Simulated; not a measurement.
## CsSnBr3 (Pm-3m): least direct gap against volume

The cell of CsSnBr3 (Pm-3m) is scaled evenly and the response computed anew at each volume, on one mesh. The atoms keep their fractional positions.

Cell: a, b, c = 5.839, 5.839, 5.839 Å (primitive vectors), 5 atoms.

Method: PBE, independent particles, k-mesh 4×4×4 with interpolation inside its cells, Gaussian parameter 0.1 eV.

Launch of the response step: `dft run input.yaml --threads 4 --pin off --max-ram 8192MiB --backend cpu --events-out ev --progress --plain --runs-dir out`. The series took 3.9 min in all, on 4 threads of Intel(R) Xeon(R) Processor @ 2.50GHz (Skylake/Cascade Lake), with other jobs on the host.

| V/V₀ | V (Å³, primitive cell) | least direct gap (eV) |
| --- | --- | --- |
| 0.94 | 187.13 | ? |
| 0.96 | 191.11 | 0.274 |
| 0.98 | 195.09 | 0.389 |
| 1.00 | 199.07 | 0.497 |
| 1.02 | 203.06 | 0.598 |
| 1.04 | 207.04 | 0.693 |
| 1.06 | 211.02 | 0.782 |

For small changes the quantity should be close to linear in ln V.

Working, on the rows shown:

| x = ln(V/V₀) | y = least direct gap |
| --- | --- |
| -0.040822 | 0.274 |
| -0.0202027 | 0.389 |
| 0 | 0.497 |
| 0.0198026 | 0.598 |
| 0.0392207 | 0.693 |
| 0.0582689 | 0.782 |

Means: x̄ = 0.0093779, ȳ = 0.53883. Σ(x − x̄)(y − ȳ) = 0.03523, Σ(x − x̄)² = 0.006873. Slope = 0.03523 / 0.006873 = 5.125; intercept = ȳ − slope · x̄ = 0.49077. The line misses the rows shown by at most 0.0075 eV.

Task: Predict the last column of the withheld row from the fit.

Result: At x = -0.061875 the line gives y = 0.17363 eV. The run gave 0.153 eV, so the extrapolation is off by 0.021 eV, 3 % of the range in the table.

Between the rows on either side of x = 0 the slope is (0.598 − 0.389) / (0.019803 − (-0.020203)) = 5.224. That is a volume deformation potential of 5.2 eV: the least direct gap on this mesh narrows by 52 meV for each per cent of compression. PBE gaps are as a rule too small. Spin-orbit coupling is left out.
